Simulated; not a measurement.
## SnS2 (model structure): what the settings do to the optical spectrum

How far do the settings move the optical read-outs of SnS2 (model structure)? The cell was made here by substitution or stacking, whether or not such a phase is known.

Main program and level: unnamed code; DFT, PBE, plane-wave PAW, default files, scalar-relativistic, independent-particle optical response without local fields.

This is a report of a sequence of runs, with most program output left out.

## (1) The structure

The cell holds 3 atoms: 1 Sn and 2 S. Its edges and angles: a = 3.238 Å, b = 3.238 Å, c = 29.204 Å, α = 90.0°, β = 90.0°, γ = 120.0°. All Ti replaced by Sn in a single layer of TiS2. Vacuum lies along c. The height across the vacuum is the one that the program set for its solve, not the one typed.

## (2) Relaxation

Spectra hang on bond lengths, so the cell is first brought to its minimum.

This step: DFT, PBE, plane-wave PAW, default files, scalar-relativistic, relaxation.

input.yaml reads:

```yaml
crystal:
  lattice:
    - [3.23771135, 0.0, 0.0]
    - [-1.61885568, 2.80394028, 0.0]
    - [0.0, 0.0, 18.8475]
  atoms:
    - { symbol: Sn, position: [0.0, 0.0, 0.5] }
    - { symbol: S, position: [0.33333333, 0.66666667, 0.42831817] }
    - { symbol: S, position: [0.66666667, 0.33333333, 0.57168183] }
  periodic: [true, true, false]
kpoints:
  mp_grid: { grid: [9, 9, 1] }
scf:
  occupations: { method: fermi_dirac, width: 0.05 }
hamiltonian:
  xc: pbe
  pseudopotentials: { kind: paw }
output:
  forces: true
  stress: true
relax:
  f_tol: 0.02
  max_steps: 50
  cell: {}
```

Launch:

```bash
> dft run input.yaml --threads 4 --pin off --max-ram 8192MiB --backend cpu --events-out ev --progress --plain --runs-dir out
```

Elapsed: 10 s, on 4 threads of Arm Neoverse V2, shared host; peak memory 0.58 GiB; 34 s of CPU time.

With the open boundary the program solves in a cell lengthened to 29.2 Å along the normal; volumes below are of that cell.

Step by step:

| step | energy less that of the first step (eV) | largest force component (eV/Å) | volume (Å³) |
| --- | --- | --- | --- |
| 1 | 0.0000 | 5.7247 | 265.12 |
| 2 | -1.9864 | 0.8956 | 279.75 |
| 3 | -2.6165 | 0.5769 | 307.23 |
| 4 | -2.8660 | 0.1541 | 334.03 |
| 5 | -2.8860 | 0.0294 | 343.51 |
| 6 | -2.8865 | 0.0064 | 345.49 |
| 7* | -2.8993 | 0.0141 | 345.49 |
| 8 | -2.8994 | 0.0007 | 346.36 |
| 9* | -2.8994 | 0.0007 | 346.36 |

Relaxation steps marked * repeat the geometry before them on a plane-wave basis chosen anew for their cell, so energy and pressure can jump there.

Forces are held to the 12 operations that the run works with; a distortion that breaks them can't arise in this run.

| cell as run | before | after | change |
| --- | --- | --- | --- |
| a (Å) | 3.238 | 3.701 | +14.3 % |
| b (Å) | 3.238 | 3.701 | +14.3 % |

The atoms that moved most (Å, along periodic axes as changes of fractional coordinates times the final cell, across vacuum about the mean position):

```csv
atom,dx,dy,dz,length
S2,0.000,0.000,-0.128,0.128
S3,0.000,0.000,0.128,0.128
```

The relaxed structure:

```xyz
3
Lattice="3.7006 0.0000 0.0000 -1.8503 3.2048 0.0000 0.0000 0.0000 29.2041" Properties=species:S:1:pos:R:3
Sn    0.0000    0.0000    9.4237
S     0.0000    2.1366    7.9450
S     1.8503    1.0683   10.9025
```

The relaxation ends with a largest force component of 6.9e-4 eV/Å.

## (3) Spectrum

The spectrum is a sum over vertical transitions between filled and empty bands at the fixed density, so many empty bands are needed.

This step: DFT, PBE, plane-wave PAW, default files, scalar-relativistic, independent-particle optical response without local fields.

input.yaml reads:

```yaml
crystal:
  lattice:
    - [3.7006189972, 3.3e-09, 0.0]
    - [-1.8503095014, 3.2048300596, 0.0]
    - [0.0, 0.0, 17.96]
  atoms:
    - { symbol: Sn, position: [0.0, 0.0, 0.5] }
    - { symbol: S, position: [0.3333333333, 0.6666666667, 0.4176662283] }
    - { symbol: S, position: [0.6666666667, 0.3333333333, 0.5823337717] }
kpoints:
  mp_grid: { grid: [8, 8, 1] }
scf:
  occupations: { method: fixed }
hamiltonian:
  xc: pbe
  pseudopotentials: { kind: paw }
output:
  optics:
    e_range: [0, 20]
    de: 0.05
    sigma: 0.15
    nscf_kmesh: { grid: [15, 15, 1] }
    bands: { spectra_wanted_up_to: 20 }
```

It took 18 s on 4 threads; peak memory 1.1 GiB.

This step gave:

* static polarisability along x: 3.678 Å
* onset (0.5 % absorbance, or the direct gap if higher): 2.085 eV
* strongest absorbance peak: 5.108 eV
* peak absorbance: 23.29 %
* least direct gap on the mesh: 1.823 eV
* bands summed: 77
* spectra valid up to: 26.10 eV
* program's estimate of the k-sum error in Im epsilon: 0.1 %
* electrons in the f-sum: 17.99

The absorbance of the free sheet, E ∥ x or y has structure finer than the step of the table below, so its rows give means over 0.5 eV, whole bins alone (the curve runs from 0 to 20 eV). Peaks (eV: height): 3.95: 20.2, 5.10: 23.3, 6.50: 16.8, 8.90: 13.3.

The absorbance of the free sheet, E ∥ x or y by photon energy; means over each step:

```
photon energy (eV)  absorbance of the free sheet, E ∥ x or y (%)
               1.0                                             0
               1.5                                       0.00358
               2.0                                         0.359
               2.5                                          1.37
               3.0                                          4.31
               3.5                                          6.04
               4.0                                          16.9
               4.5                                          12.1
               5.0                                          18.9
               5.5                                          17.5
               6.0                                          13.5
               6.5                                          15.9
               7.0                                          13.0
               7.5                                          7.18
               8.0                                          5.93
               8.5                                          8.52
               9.0                                          12.1
               9.5                                          9.06
              10.0                                          7.81
              10.5                                          5.35
              11.0                                          4.64
              11.5                                          5.13
              12.0                                          4.63
              12.5                                          4.30
              13.0                                          4.10
              13.5                                          3.52
              14.0                                          2.99
              14.5                                          2.44
              15.0                                          2.35
              15.5                                          2.32
              16.0                                          1.75
              16.5                                          1.43
              17.0                                          1.46
              17.5                                          1.59
              18.0                                          1.42
              18.5                                          1.30
              19.0                                         0.980
              19.5                                         0.956
```

## (4) Uniaxial strain, x +4.0 %

How does the response follow a deformation of the cell?

input.yaml, the sections that differ from step 3:

```yaml
crystal:
  lattice:
    - [3.8486437571, 3.3e-09, 0.0]
    - [-1.9243218815, 3.2048300596, 0.0]
    - [0.0, 0.0, 17.96]
  atoms:
    - { symbol: Sn, position: [0.0, 0.0, 0.5] }
    - { symbol: S, position: [0.3333333333, 0.6666666667, 0.4176662283] }
    - { symbol: S, position: [0.6666666667, 0.3333333333, 0.5823337717] }
output:
  optics:
    e_range: [0, 20]
    de: 0.05
    sigma: 0.15
    nscf_kmesh: { grid: [16, 16, 1] }
    bands: { spectra_wanted_up_to: 20 }
# kpoints, scf, hamiltonian: as in step 3
```

The job ended after 37 s (4 threads; peak memory 1.6 GiB).

Read-outs, printed or worked out from the files:

| Item | Value |
| --- | --- |
| static polarisability along x | 3.817 Å |
| onset (0.5 % absorbance, or the direct gap if higher) | 1.956 eV |
| strongest absorbance peak | 4.986 eV |
| peak absorbance | 23.16 % |
| least direct gap on the mesh | 1.699 eV |
| bands summed | 79 |
| spectra valid up to | 25.90 eV |
| program's estimate of the k-sum error in Im epsilon | 0.07 % |
| electrons in the f-sum | 18.10 |

The atoms keep their fractional positions in the strained cell; they aren't relaxed.

The static polarisability goes from 3.68 to 3.82 Å, the least direct gap goes from 1.82 to 1.70 eV, the onset goes from 2.09 to 1.96 eV and the strongest peak goes from 5.11 to 4.99 eV, at 2.1 times the base run's time.

## (5) Summary of results

```json
{
  "static polarisability along x": "3.68 Å",
  "onset (0.5 % absorbance, or the direct gap if higher)": "2.09 eV",
  "strongest absorbance peak": "5.11 eV",
  "peak absorbance": "23.3 %"
}
```

**Reading.** The static polarisability moves in “uniaxial strain, x +4.0 %” (+4 %). In the base run the highest peak of the absorbance is 23.3 % of normally incident light, at 5.11 eV (E ∥ x, up to 20 eV). Excitons and phonon-assisted transitions are missing, and so are local fields; PBE gaps are as a rule too small, which pulls the onset down and the polarisability up. In the base run ε includes the program's bounded estimate of what the bands above those summed add. Spin-orbit coupling is left out although heavy atoms are present. In the base run the cell is 18.0 Å high, and the in-plane polarisability is (ε − 1) times that height over 4π; a run in another cell uses its own height.

[Logs are printed without paths, hosts, clocks, repeated set-up lines and the standing remarks that a program may print on its own settings, such as how far it seeks lower states.]

[Hosts, paths, dates, database ids (printed as entryN), source tags and the programs' standing remarks are cut or masked in the printed files.]
